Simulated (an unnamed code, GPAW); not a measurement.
**NaTaSe2 (model structure): convergence and level of theory in optics**

Aim: to see which settings the spectrum of NaTaSe2 (model structure) depends on. The cell was made here by substitution or stacking, whether or not such a phase is known. It was built so: All S replaced by Se and V replaced by Ta in the R3m structure of NaVS2. The cell is first relaxed with the unnamed code.

Method: DFT, PBE, plane-wave PAW (GPAW data sets), scalar-relativistic, RPA, optical limit, in GPAW 26.7.0.

Report form: the programs' logs are mostly left out.

## Step 1: Starting point

It takes space group R3m (No. 160, trigonal). The conventional cell has a = 3.614 Å, b = 3.614 Å, c = 22.701 Å, α = 90.00°, β = 90.00°, γ = 120.00°. Nearest to Ta lie 6 Se at 2.45 to 2.58 Å. Nearest to Se lie 3 Ta at 2.58 Å and 3 Na at 3.03 Å. Se has 3 Ta at 2.45 Å and 3 Na at 3.31 Å nearest. Nearest to Na lie 6 Se at 3.03 to 3.31 Å. All S replaced by Se and V replaced by Ta in the R3m structure of NaVS2. Farther neighbours and most contacts between anions are not listed.

## Step 2: Relaxation

The structure was built or cut out here, so it is relaxed before any spectrum is computed.

This step: DFT, PBE, plane-wave PAW, default files, scalar-relativistic, relaxation (unnamed code).

Input file input.yaml:

```yaml
crystal:
  lattice:
    - [1.8067767474, 1.0431430415, 7.5669351]
    - [-1.8067767474, 1.0431430415, 7.5669351]
    - [0.0, -2.086286083, 7.5669351]
  atoms:
    - { symbol: Ta, position: [0.0, 0.0, 0.0] }
    - { symbol: Se, position: [0.6, 0.6, 0.6] }
    - { symbol: Se, position: [0.39, 0.39, 0.39] }
    - { symbol: Na, position: [0.17, 0.17, 0.17] }
kpoints:
  mp_grid: { grid: [7, 7, 7] }
scf:
  occupations: { method: fermi_dirac, width: 0.05 }
hamiltonian:
  xc: pbe
output:
  forces: true
  stress: true
relax:
  f_tol: 0.02
  max_steps: 50
  cell: {}
```

Run with:

```console
$ dft run input.yaml --threads 1 --pin off --max-ram 4096MiB --backend cpu --events-out ev --progress --plain --runs-dir out
```

Elapsed: 61 s, on 1 thread of Arm Neoverse V2, shared host; peak memory 0.39 GiB.

The steps of the relaxation:

```
step  energy less that of the first step (eV)  largest force component (eV/Å)  pressure (GPa)  volume (Å³)
   1                                   0.0000                          4.3976           11.38        85.57
   2                                  -0.7899                          0.6586           -0.96        88.88
   3                                  -0.8290                          0.3256           -1.16        87.60
   4                                  -0.8615                          0.1453           -0.03        84.04
   5                                  -0.8644                          0.0227            0.00        84.65
   6                                  -0.8645                          0.0022           -0.01        84.60
  7*                                  -0.8644                          0.0022           -0.01        84.60
```

Relaxation steps marked * repeat the geometry before them on a plane-wave basis chosen anew for their cell, so energy and pressure can jump there.

Forces are held to the 6 operations that the run works with; a distortion that breaks them can't arise in this run.

```
conventional cell, symmetrised  before   after  change
                         a (Å)   3.614   3.571  -1.2 %
                         b (Å)   3.614   3.571  -1.2 %
                         c (Å)  22.701  22.985  +1.3 %
              volume (Å³/atom)   21.39   21.15  -1.1 %
```

The atoms that moved most (Å, as changes of fractional coordinates times the final cell):

```
atom     dx     dy      dz  length
 Se3  0.000  0.000   0.315   0.315
 Se2  0.000  0.000  -0.158   0.158
 Na4  0.000  0.000  -0.123   0.123
 Ta1  0.000  0.000  -0.035   0.035
```

The relaxed structure:

```
Ta Se Na
1.0
     1.78536    1.03078    7.66177
    -1.78536    1.03078    7.66177
     0.00000   -2.06156    7.66177
Ta Se Na
1 2 1
Direct
  0.99849 0.99849 0.99849
  0.59313 0.59313 0.59313
  0.40371 0.40371 0.40371
  0.16466 0.16466 0.16466
```

The relaxation ends with a largest force component of 0.0022 eV/Å and a pressure of -0.01 GPa.

## Step 3: Ground state

The self-consistent density comes first; it also tells whether there is a gap, which decides the occupations and the need for a Drude term.

This step: DFT, PBE, plane-wave PAW (GPAW data sets), scalar-relativistic, ground state (GPAW 26.7.0).

Input file gs.py:

```python
from ase import Atoms
from ase.dft.bandgap import bandgap
from gpaw import GPAW, PW, FermiDirac

atoms = Atoms(['Ta', 'Se', 'Se', 'Na'],
              cell=[[1.785363421683, 1.030780052110, 7.661770996900],
                    [-1.785363421683, 1.030780052110, 7.661770996900],
                    [0.000000000000, -2.061560104220, 7.661770996900]],
              scaled_positions=[[0.998488295600, 0.998488295600, 0.998488295600],
                                [0.593134509500, 0.593134509500, 0.593134509500],
                                [0.403714880800, 0.403714880800, 0.403714880800],
                                [0.164662314200, 0.164662314200, 0.164662314200]],
              pbc=[True, True, True])
atoms.calc = GPAW(mode=PW(500), xc='PBE', kpts={'size': (7, 7, 7), 'gamma': True},
                  occupations=FermiDirac(0.05), maxiter=150, txt='gs.txt')
print('energy (eV)', atoms.get_potential_energy())
print('Fermi level (eV)', atoms.calc.get_fermi_level())
print('valence electrons', atoms.calc.get_number_of_electrons())
print('gap (eV)', bandgap(atoms.calc, output=None)[0])
print('direct gap (eV)', bandgap(atoms.calc, direct=True, output=None)[0])
atoms.calc.write('gs.gpw')
```

Run with:

```console
$ OMP_NUM_THREADS=1 python gs.py
```

This step gave:

| Property | Result |
| --- | --- |
| energy | -21.33 eV |
| Fermi energy | 7.499 eV |
| electrons | 32 |

There are states at the Fermi level within the smearing, so the occupations stay smeared and the carriers get a Drude term.

## Step 4: Bands for the response

At the fixed density, many empty bands are solved on the mesh of the response, since the spectrum sums over them.

This step: DFT, PBE, plane-wave PAW (GPAW data sets), scalar-relativistic, bands at fixed density (GPAW 26.7.0).

Input file nscf.py:

```python
from ase.dft.bandgap import bandgap
from gpaw import GPAW, FermiDirac

calc = GPAW('gs.gpw').fixed_density(kpts={'size': (10, 10, 10), 'gamma': True}, nbands=63, convergence={'bands': 57},
                                    occupations=FermiDirac(0.05), txt='nscf.txt')
print('gap (eV)', bandgap(calc, output=None)[0])
print('direct gap (eV)', bandgap(calc, direct=True, output=None)[0])
print('top band over the Fermi level (eV)', min(calc.get_eigenvalues(kpt=k)[56] for k in range(len(calc.get_ibz_k_points()))) - calc.get_fermi_level())
calc.write('full.gpw', mode='all')
```

Run with:

```console
$ OMP_NUM_THREADS=1 python nscf.py
```

## Step 5: Dielectric function, RPA

Transitions between filled and empty bands, summed over the zone, give the optical response, so mesh, band count and broadening shape it.

The induced potential is part of this response.

This step: DFT, PBE, plane-wave PAW (GPAW data sets), scalar-relativistic, RPA, optical limit (GPAW 26.7.0).

Input file df.py:

```python
from gpaw.response.df import DielectricFunction

df = DielectricFunction('full.gpw', frequencies={'type': 'nonlinear', 'domega0': 0.03, 'omega2': 8},
                        ecut=60,
                        eta=0.1,
                        nbands=57,
                        rate=0.1,
                        txt='df.txt')
for direction in ['x', 'z']:
    df.get_dielectric_function(xc='RPA', direction=direction, filename=f'df_{direction}.csv')
```

Run with:

```console
$ OMP_NUM_THREADS=1 python df.py
```

Read-outs, printed or worked out from the files:

| Quantity | Value |
| --- | --- |
| centre of weight of the strongest loss peak in the window | 18.49 eV |

The Im ε has structure finer than the step of the table below, so its rows give means over 0.5 eV, whole bins alone (the curve runs from 0.305 to 21.9 eV). Peaks (eV: height): E ∥ x 1.56: 7.14, 4.98: 7.63, 5.87: 8.16, 6.33: 7.86.

Sum at mesh points, not converged in k. The Im ε by photon energy; means over each step:

```
photon energy (eV)  E ∥ x  E ∥ z
               1.0   14.3   8.44
               1.5   6.49   4.21
               2.0   4.21   2.80
               2.5   4.06   3.06
               3.0   3.80   2.71
               3.5   4.49   2.75
               4.0   4.87   2.67
               4.5   5.39   2.73
               5.0   7.08   3.09
               5.5   6.80   2.65
               6.0   7.37   3.00
               6.5   7.27   3.94
               7.0   5.64   4.87
               7.5   4.66   5.10
               8.0   3.90   4.88
               8.5   3.44   4.49
               9.0   3.37   4.56
               9.5   2.95   4.39
              10.0   2.48   3.32
              10.5   2.03   2.60
              11.0   2.01   2.05
              11.5   1.81   2.02
              12.0   1.65   1.77
              12.5   1.35   1.44
              13.0   1.36   1.33
              13.5   1.12   1.23
              14.0  0.982   1.30
              14.5  0.952   1.39
              15.0  0.919   1.18
              15.5  0.896   1.18
              16.0  0.698   1.13
              16.5  0.585   1.09
              17.0  0.493   1.03
              17.5  0.480  0.965
              18.0  0.474  0.943
              18.5  0.389  0.801
              19.0  0.344  0.752
              19.5  0.348  0.713
              20.0  0.317  0.574
              20.5  0.293  0.571
              21.0  0.275  0.542
              21.5  0.231  0.496
```

## Step 6: ALDA kernel

ALDA on top of RPA lets exchange and correlation respond too.

This step: DFT, PBE, plane-wave PAW (GPAW data sets), scalar-relativistic, linear-response TDDFT with the ALDA kernel, optical limit (GPAW 26.7.0).

df.py, as its differences from that of step 5:

```diff
@@ -9,2 +9,2 @@
 for direction in ['x', 'z']:
-    df.get_dielectric_function(xc='RPA', direction=direction, filename=f'df_{direction}.csv')
+    df.get_dielectric_function(xc='ALDA', direction=direction, filename=f'df_{direction}.csv')
```

Run with:

```console
$ OMP_NUM_THREADS=1 python df.py
```

Numbers from this step:

| Item | Value |
| --- | --- |
| centre of weight of the strongest loss peak in the window | 18.55 eV |

The Im ε, E ∥ x has structure finer than the step of the table below, so its rows give means over 0.5 eV, whole bins alone (the curve runs from 0.305 to 21.9 eV). Peaks (eV: height): base run 1.56: 7.14, 4.98: 7.63, 5.87: 8.16, 6.33: 7.86; ALDA kernel 1.59: 7.25, 4.93: 8.51, 5.82: 8.75, 6.33: 8.23.

The runs together, line E ∥ x. Table of Im ε, E ∥ x by photon energy; means over each step:

```
photon energy (eV)  base run  ALDA kernel
               1.0      14.3         14.3
               1.5      6.49         6.57
               2.0      4.21         4.31
               2.5      4.06         4.20
               3.0      3.80         3.96
               3.5      4.49         4.77
               4.0      4.87         5.23
               4.5      5.39         5.97
               5.0      7.08         7.84
               5.5      6.80         7.45
               6.0      7.37         7.78
               6.5      7.27         7.44
               7.0      5.64         5.61
               7.5      4.66         4.61
               8.0      3.90         3.82
               8.5      3.44         3.49
               9.0      3.37         3.44
               9.5      2.95         2.99
              10.0      2.48         2.48
              10.5      2.03         2.10
              11.0      2.01         2.05
              11.5      1.81         1.86
              12.0      1.65         1.66
              12.5      1.35         1.35
              13.0      1.36         1.35
              13.5      1.12         1.09
              14.0     0.982        0.968
              14.5     0.952        0.939
              15.0     0.919        0.904
              15.5     0.896        0.875
              16.0     0.698        0.674
              16.5     0.585        0.569
              17.0     0.493        0.496
              17.5     0.480        0.470
              18.0     0.474        0.458
              18.5     0.389        0.369
              19.0     0.344        0.333
              19.5     0.348        0.334
              20.0     0.317        0.301
              20.5     0.293        0.279
              21.0     0.275        0.259
              21.5     0.231        0.221
```

The centre of weight of the strongest loss peak goes from 18.5 to 18.6 eV.

## Step 7: Summary of results

- centre of weight of the strongest loss peak in the window, first axis: 18.5 eV

In words: The centre of weight of the loss peak changes by under 1 % in “ALDA kernel”. The carriers' damping of 0.1 eV is typed, not computed; it shapes the response at the lowest energies. The run has no spin polarisation; magnetic order or correlation, untested here, could change the spectrum. Spin-orbit coupling is left out although heavy atoms are present. In this version of GPAW the matrix elements of the optical limit are incomplete, which can lower ε − 1 by up to a tenth where first-row anions or d states rule, and shift it by more in d metals. GPAW's carrier term has the form −ωp²/(ω + i·rate)², which damps like twice the rate and fails at low energy, so the curves leave the lowest energies out. In the base run the sum runs over mesh points 0.21 Å⁻¹ apart with no interpolation, so peaks are partly noise of the mesh, and the Drude plasma energy, a sum over the Fermi surface, isn't converged.

[Machine, clock and banner lines and Python warnings are left out of the logs.]

[Logs are printed without paths, hosts, clocks, repeated set-up lines and the standing remarks that a program may print on its own settings, such as how far it seeks lower states.]

[Hosts, paths, dates, database ids (printed as entryN), source tags and the programs' standing remarks are cut or masked in the printed files.]
